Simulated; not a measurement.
# Cd_Mg (−1) in a 72-atom cell of MgF2 (P4_2/mnm), part 2 of 2

How does the lattice of MgF2 (P4_2/mnm) respond to Cd_Mg at charge −1, and which states lie at the filling edge? The model is a cell of 72 host atoms with 1 Mg taken out and 1 Cd put in.

Plane-wave PAW DFT, PBEsol; relaxation and single points of a defect supercell at fixed charge in a uniform background.

So far: Set-up; Relaxing the atoms, PBEsol.

**3. Levels and charges at this geometry**

Level of this step: plane-wave PAW DFT, PBEsol; single point of a charged defect supercell on the structure relaxed with PBEsol; PAW set soft_1.

The relaxed structure is kept and the sampling changed to a 2×2×2 shifted mesh. This run also reports how far each state near the gap is spread, and the spin density at the nuclei.

The sampling is now a 2×2×2 shifted mesh.

The input, qm1_M1.point/input.yaml:

```yaml
crystal:
  checkpoint: "../qm1_M1.relax.run"
  host: checkpoint
total_charge: -1
basis:
  ecutwfc: 420
  xc_grid: 2
hamiltonian:
  xc: pbesol
  pseudopotentials: { kind: paw, paw: { folder: soft_1 }, xc_functional: pbe }
kpoints:
  mp_grid: { grid: [2, 2, 2], shift: [0.5, 0.5, 0.5] }
magnetization:
  spin_polarized: true
  initial_magnetization: 1
  spin_locking: { lock_magnetization: hard }
scf:
  occupations: { method: fermi_dirac, width: 0.01 }
  max_iter: 80
output:
  forces: true
  eigenvalues: true
  charged_corrections:
    epsilon: [2.03, 2.03, 2.06]
    static_epsilon: [5.73, 5.73, 4.84]
    defect_position: [0.5, 0.5, 0.666667]
  eigenstates: { localisation: true }
  populations: true
  efg: {}
  band_densities: [{ bands: [v1, v1] }, { bands: [c1, c1] }]
  write_density: true
  write_potential: true
  volumetric_format: npy
  elf: true
checkpoint:
  read: "../qm1_M1.relax.run"
  write: "../qm1_M1.point.run"
  compress: false
  write_wavefunctions: false
  write_every: 100000
```

Run with:

```console
> dft run input.yaml --threads 4 --pin off --max-ram 7536MiB --backend cpu --events-out ev --progress --plain --runs-dir out
```

Numbers of over 12 decimals in the logs are rounded to 6 here.

The log of the run:

```text
[...]
crystal.checkpoint: the structure is that of <dir>, a `relax` run, at its step 8: its result, under pbesol at a charge of -1 e; 72 atoms read, 0 with a starting moment; crystal.structure_sha256 for this input is
Cd: output.efg is read without spin–orbit coupling, which moves field gradients at and beside such atoms by some per cent and up to a factor of two; PAW files take it under magnetization.noncollinear and magnetization.spin_orbit
[...]
Crystal: 72 atoms, lattice volume = 791.292 Å³
Basis set: ecut = 420 eV, 15483 PW (Γ), exchange–correlation on 128×128×128 points (8 copies of the dense FFT grid, shifted against one another)
Bands: 366, of which v1, the nominal top of the filled ones, is band 294 counted from 1 (293 counted from 0)
Symmetry: 1 space group operations
[...]
k-points: 4 of 8 (time reversal used)
[...]
Stability of the state it starts from, as read at its close in the collinear treatment: not read negative (Ritz values of 1 − χ₀K, real part plus size of imaginary part, from 0.99 to 1.3, by its mixing steps under no symmetry); [...]
Starting moments: Σ|m| = 1 μB on 72 of 72 sites; this step starts from the density that it was given
[...]
iter 1 solved again at ethr=3.96e-8 eV; its pass at ethr=3.10e-3 eV (dr2=2.32e-4 eV) is discarded
[...]
SCF iter   5: F=-90689.275709 eV  HF=-90689.275709 eV  |F-HF|=1.03e-9  |Δ(HF+E_count)|=   1.21e-8  Δρ=3.89e-7 (↑3.55e-7 ↓3.89e-7)  dr2=3.34e-9  dr2_m=1.23e-10  M=1.000 μB ∫|m|=1.026 μB  ethr=7.00e-12  ⟨swp⟩=7.1  Hψ=14804  notcnv=0
SCF 1 converged in 5 iterations: F = -90689.275709 eV  dr2 = 3.34e-9
[...]
SCF converged after 5 iterations
Magnetization: 1.0000 μB (294.0000 up, 293.0000 down)
Absolute magnetization: 1.0345 μB (∫|ρ↑−ρ↓|, with the PAW one-centre terms)
[...]
Per-site moments (μB) at R_I (Å): [(0.000334814, 0.813328), (0.000130645, 0.815538), (0.00156123, 0.813401), [... 69 left out ...]
Free energy (F): -90689.275709 eV
[...]
Internal energy: -90689.275709 eV  (E = F + TS)
E sigma→0 (E₀):  -90689.275709 eV
Fermi energy:    8.791351 (↑ 9.401452, ↓ 5.917023) eV
[...]
--- Forces (eV/Å), atoms counted from 1 ---
  atom   1  Mg     0.00142157     0.00185199     0.00013178
  atom   2  Mg     0.00023351    -0.00053681    -0.00064465
  [... 12 atoms left out ...]
  atom  15  F      0.00832564     0.00373866     0.00160841
  [... 12 atoms left out ...]
  atom  28  F      0.00240472    -0.00264988    -0.00311969
  [... 5 atoms left out ...]
  atom  34  F      0.00288571    -0.00265374     0.00298908
  atom  35  F     -0.00094534     0.00109401    -0.00012049
  [... 12 atoms left out ...]
  atom  48  F      0.00344956    -0.00239470    -0.00363622
  [... 5 atoms left out ...]
  atom  54  F      0.00269462    -0.00274998     0.00353769
  [... 1 atom left out ...]
  atom  56  Mg     0.00183336    -0.00039342    -0.00494141
  [... 5 atoms left out ...]
  atom  62  Mg     0.00028563    -0.00215613     0.00484433
  [... 5 atoms left out ...]
  atom  68  Cd    -0.00131164     0.00193842     0.00072648
  [... 2 atoms left out ...]
  atom  71  F     -0.00300401    -0.00801302    -0.00212507
  [... 1 atom left out ...]
  max |Σ_I F_I| component: 3.64e-6 eV/Å
--- PAW observables at the nuclei: V_zz in 10²¹ V/m², potentials from the cell's mean, atoms counted from 1 ---
  [... 28 lines on atoms farther from the defect left out ...]
  atom  15  F  V_zz =    -4.248960   η = 0.1692   by run symmetry: allowed
            electrostatic potential = -736.293281 V   contact ρ = 3116.048307 e/Å³   contact ρ_s (e/Å³): all electrons +1.284597, valence +1.386873
  [... 24 lines on atoms farther from the defect left out ...]
  atom  28  F  V_zz =    +4.573965   η = 0.9965   by run symmetry: allowed
[...]
atom  34  F  V_zz =    +4.574012   η = 0.9963   by run symmetry: allowed
[...]
atom  35  F  V_zz =    -5.175243   η = 0.3509   by run symmetry: allowed
[...]
atom  48  F  V_zz =    +4.635685   η = 0.8844   by run symmetry: allowed
[...]
atom  54  F  V_zz =    +4.635314   η = 0.8844   by run symmetry: allowed
[...]
atom  56  Mg V_zz =    +0.853078   η = 0.7609   by run symmetry: allowed
[...]
atom  62  Mg V_zz =    +0.852750   η = 0.7611   by run symmetry: allowed
[...]
atom  68  Cd V_zz =    +4.031986   η = 0.6265   by run symmetry: allowed
[...]
atom  71  F  V_zz =    -4.247721   η = 0.1692   by run symmetry: allowed
[...]
F Makov-Payne    = n/a  (the rows are of the electrons' constant alone; dft place-levels tells what screens the charge)
[...]
--- Band table (eV; the first three rows and the last of 8) ---
[...]
[... further k-points left out ...]
--- Löwdin populations: 72 sites ---
  site symbol       q [e]    m [muB]
     0     Mg      8.3481     0.0017
     1     Mg      8.3468     0.0007
  [... 12 atoms left out ...]
    14      F      7.7712     0.0296
  [... 12 atoms left out ...]
    27      F      7.7781     0.0207
  [... 5 atoms left out ...]
    33      F      7.7781     0.0207
    34      F      7.7783     0.0014
  [... 12 atoms left out ...]
    47      F      7.7704     0.0343
  [... 5 atoms left out ...]
    53      F      7.7704     0.0343
  [... 1 atom left out ...]
    55     Mg      8.3641     0.0172
  [... 5 atoms left out ...]
    61     Mg      8.3641     0.0172
  [... 5 atoms left out ...]
    67     Cd     18.9888     0.5850
  [... 2 atoms left out ...]
    70      F      7.7711     0.0296
  [... 1 atom left out ...]
  spilling = 0.004344 (of n_electrons = 587.000000)
--- Band densities, each state counted as filled ---
  window                                       electrons  max residual (eV)  cut levels
  bands: [v1, v1]                    1.000000 + 1.000000             9.0e-5           0
  bands: [c1, c1]                    1.000000 + 1.000000             6.5e-5           0
```

It took 3.5 min on 4 threads of Arm Neoverse V1, shared host; peak memory 5.4 GiB; 14 min of CPU time.

Under PBEsol at a 2×2×2 shifted mesh the largest force component on this structure is 0.01 eV/Å.

From eigenstates.tsv, first k-point; energies on the run's zero. The participation number counts the atoms that a state is spread over, of 72; bands count from 0.

```tsv
spin	band	energy (eV)	occupation	participation	largest share on	share
down	287	2.331	1.00	5.1	F28	0.31
down	288	2.346	1.00	12.9	F34	0.15
down	289	2.391	1.00	7.5	F48	0.24
down	290	2.463	1.00	16.0	F48	0.13
down	291	2.774	1.00	7.7	Cd68	0.18
down	292	2.835	1.00	7.8	Cd68	0.22
down	293	9.002	0.00	7.6	Cd68	0.32
down	294	10.298	0.00	54.5	Cd68	0.07
down	295	11.098	0.00	54.0	F51	0.04
down	296	11.196	0.00	58.1	F65	0.03
down	297	11.666	0.00	46.1	F11	0.05
up	288	2.319	1.00	13.8	F34	0.14
up	289	2.362	1.00	9.2	F48	0.21
up	290	2.441	1.00	17.7	F48	0.11
up	291	2.689	1.00	8.1	Cd68	0.17
up	292	2.743	1.00	8.1	Cd68	0.21
up	293	8.582	1.00	6.2	Cd68	0.36
up	294	10.225	0.00	62.0	Cd68	0.05
up	295	11.033	0.00	50.6	Cd68	0.04
up	296	11.152	0.00	57.4	F65	0.03
up	297	11.629	0.00	46.4	F11	0.05
up	298	12.105	0.00	52.6	Cd68	0.05
```

Under PBEsol at the first k-point of a 2×2×2 shifted mesh, the highest filled state is spin up, spread over 6 of 72 atoms, and the lowest empty one, 0.42 eV above it, is spin down, spread over 8 of 72 atoms.

Valence electrons by atom (Löwdin), nearest atoms first, with the excess over far atoms of the same element, which can also hold differences between inequivalent host sites (the log counts sites from 0):

```tsv
atom	distance from the centre (Å)	electrons	excess
Cd68	0.27	18.989	-
F15	2.21	7.771	-0.008
F71	2.22	7.771	-0.008
F34	2.23	7.778	-0.001
F28	2.24	7.778	-0.001
F54	2.46	7.770	-0.008
F48	2.47	7.770	-0.008
Mg56	3.09	8.364	0.016
```

The largest moments in the atoms' spheres: Cd68 0.12, F48 0.04, F54 0.04, F71 0.03, F15 0.03, F28 0.02 μB.

Isotropic hyperfine couplings from the contact spin densities (Fermi contact term with core polarisation, no dipolar part), the largest:

```tsv
atom	isotope	distance from the centre (Å)	contact spin density (e/Å³)	A (MHz)
Cd68	111Cd	0.27	70.0	-9882.9
F48	19F	2.47	1.38	861.8
F54	19F	2.46	1.38	861.6
F71	19F	2.22	1.29	803.1
F15	19F	2.21	1.28	800.9
F28	19F	2.24	0.797	497.1
F34	19F	2.23	0.797	496.8
F51	19F	3.57	0.340	211.8
F53	19F	3.57	0.338	211.0
F65	19F	3.68	0.122	76.3
```

Spin density in the ab plane at fractional z = 0.667, through the centre, with atoms of Mg and F and Cd within 0.45 Å of it.

Ten even steps from '0' (0.00 e/Å³) to '9' (0.13 e/Å³), each cell a mean:
```
00000000000000000000000000
00000000000000000000000000
00000000000000000000000000
00000000000000000000000000
00000000000000000000000000
00000000000000000000000000
00000000000000000110000000
00000000000000007700000000
00000000000011004610000000
00000000001122210000000000
00000000001210122100000000
00000000012102114310000000
00000000001105304321000000
00000000000210024310000000
00000000350133443210010000
00000001590023332110021000
00000001010011211100000000
00000000000001100000000000
00000000000000000000000000
00000000000000001200000000
00000000000000000000000000
00000000000000000000000000
00000000000000000000000000
00000000000000000000000000
```
Columns run along a (9.3 Å), rows up along b (9.3 Å). Atoms in or near the plane, at fractional coordinates: Mg at (0.00, 0.00), F at (0.32, 0.34), F at (0.15, 0.15), Mg at (0.00, 0.50), F at (0.35, 0.85), F at (0.15, 0.65), Mg at (0.50, 0.00), F at (0.85, 0.34), F at (0.66, 0.15), Cd at (0.52, 0.48), F at (0.86, 0.85), F at (0.66, 0.68).

Valence density in the ab plane at fractional z = 0.667, through the centre, with atoms of Mg and F and Cd within 0.45 Å of it. It is the smooth field of the valence electrons, not physical close to the nuclei.

Values in e/Å³, 13 rows by 16 columns, each cell a mean:
```
 7  0  0  0  0  1  0  3  6  0  0  0  0  1  0  3
 0  0  0  0  1  8  4  0  0  0  0  0  1  7  5  0
 0  0  0  0  1  4  2  0  0  0  0  0  1  3  2  0
 0  1  3  1  0  0  0  0  0  1  6  3  0  0  0  0
 0  2  9  3  0  0  0  0  0  1  6  3  0  0  0  0
 3  0  1  0  0  0  0  1  3  1  0  0  0  0  0  2
14  1  0  0  0  0  0  6 18  6  0  0  0  0  0  8
 1  0  0  0  1  2  1  2  6  2  0  0  0  2  1  1
 0  0  0  0  4  9  1  0  0  0  0  0  1  8  5  0
 0  0  0  0  1  1  0  0  0  0  0  0  0  1  1  0
 0  2  6  2  0  0  0  0  0  1  7  3  0  0  0  0
 0  1  6  2  0  0  0  0  0  1  5  2  0  0  0  0
12  1  0  0  0  0  0  7 12  1  0  0  0  0  0  5
```
Columns run along a (9.3 Å), rows up along b (9.3 Å). Atoms in or near the plane, at fractional coordinates: Mg at (0.00, 0.00), F at (0.32, 0.34), F at (0.15, 0.15), Mg at (0.00, 0.50), F at (0.35, 0.85), F at (0.15, 0.65), Mg at (0.50, 0.00), F at (0.85, 0.34), F at (0.66, 0.15), Cd at (0.52, 0.48), F at (0.86, 0.85), F at (0.66, 0.68).

ELF in the ab plane at fractional z = 0.667, through the centre, with atoms of Mg and F and Cd within 0.45 Å of it. It is the smooth field of the valence electrons, not physical close to the nuclei.

Ten even steps from '_' (0.01) to '@' (0.87), each cell a mean:
```
::--..________..----....--::--__________..----....--
::..________::**%%%%##::....__________..++%%%%##::..
____________==%%%%%%@@##..____________--%%%%%%%%##::
____________++%%##**%%%%--____________--%%%%**%%%%==
____________::##%%%%@@**::____..::::....++%%%%@@##--
____--++++::__::**##**--____..++##%%**::..++##**==__
__--##%%%%##--__......______==%%%%%%%%**..__....____
..**%%%%##%%**..____________==%%%%**%%##::__________
__++%%%%##@@##::____________..**%%%%%%**::__________
__::**%%@@%%++..______....::....==**++--____________
--::..++**==..______..::--====::......__________..--
..--..__..__________..--++%%##==::..____________::::
::--__________::::....--**@@@@==--::..__..::--....--
::__________==##%%**::::==**++--::::__..==##%%**::..
__________::##@@%%%%++..::----::::..__::##%%%%@@##..
__________--%%%%**%%%%::..::::::..____--%%%%**%%%%--
__________..**%%%%%%##::__....________::##%%%%%%##--
____::----..::++####==..______..--==::__--**####==..
__--**%%%%**....::::________::**%%%%##--__..::..____
..++%%%%%%%%++..____________==%%%%##%%##::__________
__**@@##**@@##::____________==%%%%**%%%%--__________
__::##@@@@%%**..____________..**@@@@%%**..__________
--..::**##++::________..----::..++##++--__________::
..--..__..____________::::..--____..____________::--
```
Columns run along a (9.3 Å), rows up along b (9.3 Å). Atoms in or near the plane, at fractional coordinates: Mg at (0.00, 0.00), F at (0.32, 0.34), F at (0.15, 0.15), Mg at (0.00, 0.50), F at (0.35, 0.85), F at (0.15, 0.65), Mg at (0.50, 0.00), F at (0.85, 0.34), F at (0.66, 0.15), Cd at (0.52, 0.48), F at (0.86, 0.85), F at (0.66, 0.68).

From the caveats of place-levels on the PBEsol run of this state at a 2×2×2 shifted mesh, each cut to its opening words:

- charge −1 (1 μB): its alignment with the host at atomic sites is doubtful: the mean over the far sites moves by +0.0524 eV from their farther parts to their nearer, more than [...]
- charge −1 (1 μB): its displacements don't fall off away from the defect: farther atoms stand 0.02 Å off the host's places
- charge −1 (1 μB): flagged: stability check not made

**4. Results**

| Item | Value |
| --- | --- |
| charge | −1 |
| total moment | 1.00 μB, locked in the input |
| energy gained in the first finished relaxation of this state as set up | 3.34 eV, from the randomly displaced start |
| largest displacement from the ideal sites | 0.47 Å |
| neighbours of Cd68 | F 2.25, F 2.25, F 2.31, F 2.31, F 2.41, F 2.41 Å |
| move of Cd68 off its site | 0.27 Å |
| highest filled state at the first k-point | spin up, spread over 6 of 72 atoms |
| lowest empty state at the first k-point | 0.42 eV above it, spin down, spread over 8 of 72 atoms |
| largest contact hyperfine coupling | -9883 MHz (111Cd, Cd68) |

What this shows: At charge −1 the cell relaxes by 3.34 eV from its start (a figure that depends in part on that start) in its first finished relaxation; after the last one (PBEsol) atoms stand up to 0.47 Å from the ideal sites; at the first k-point the highest filled state is spread over 6 of 72 atoms and the lowest empty one lies 0.42 eV above it. place-levels (PBEsol) holds charge −1 at 1 μB, and puts (0/−1) at 6.94 eV above the valence top, with a gap of 6.89 eV. The energy fell by 3.343 eV from the randomly displaced start; against the sites as typed, F48 ends farthest off, by 0.47 Å, once the mean shift is taken out. Against a neutral run at the same places, place-levels reads the difference in charge as narrow (1.25 Å where it is widest against the cell, wide from 1.59 Å); the carrier so read can be that of either run. Keep in mind: PBEsol makes the gap too small and tends to spread out bound carriers; spin–orbit coupling, which can matter with heavy atoms, is left out.

[Logs are printed without paths, hosts, clocks, repeated set-up lines and the standing remarks that a program may print on its own settings, such as how far it seeks lower states.]

[Hosts, paths, dates, database ids (printed as entryN), source tags and the programs' standing remarks are cut or masked in the printed files.]

[A defect's name tells the site on which it was built; relaxed atoms can leave that site.]

[For some hosts the program warned that the k-mesh of the response run may be too coarse for force constants and the static dielectric constant; such warnings are not shown here.]
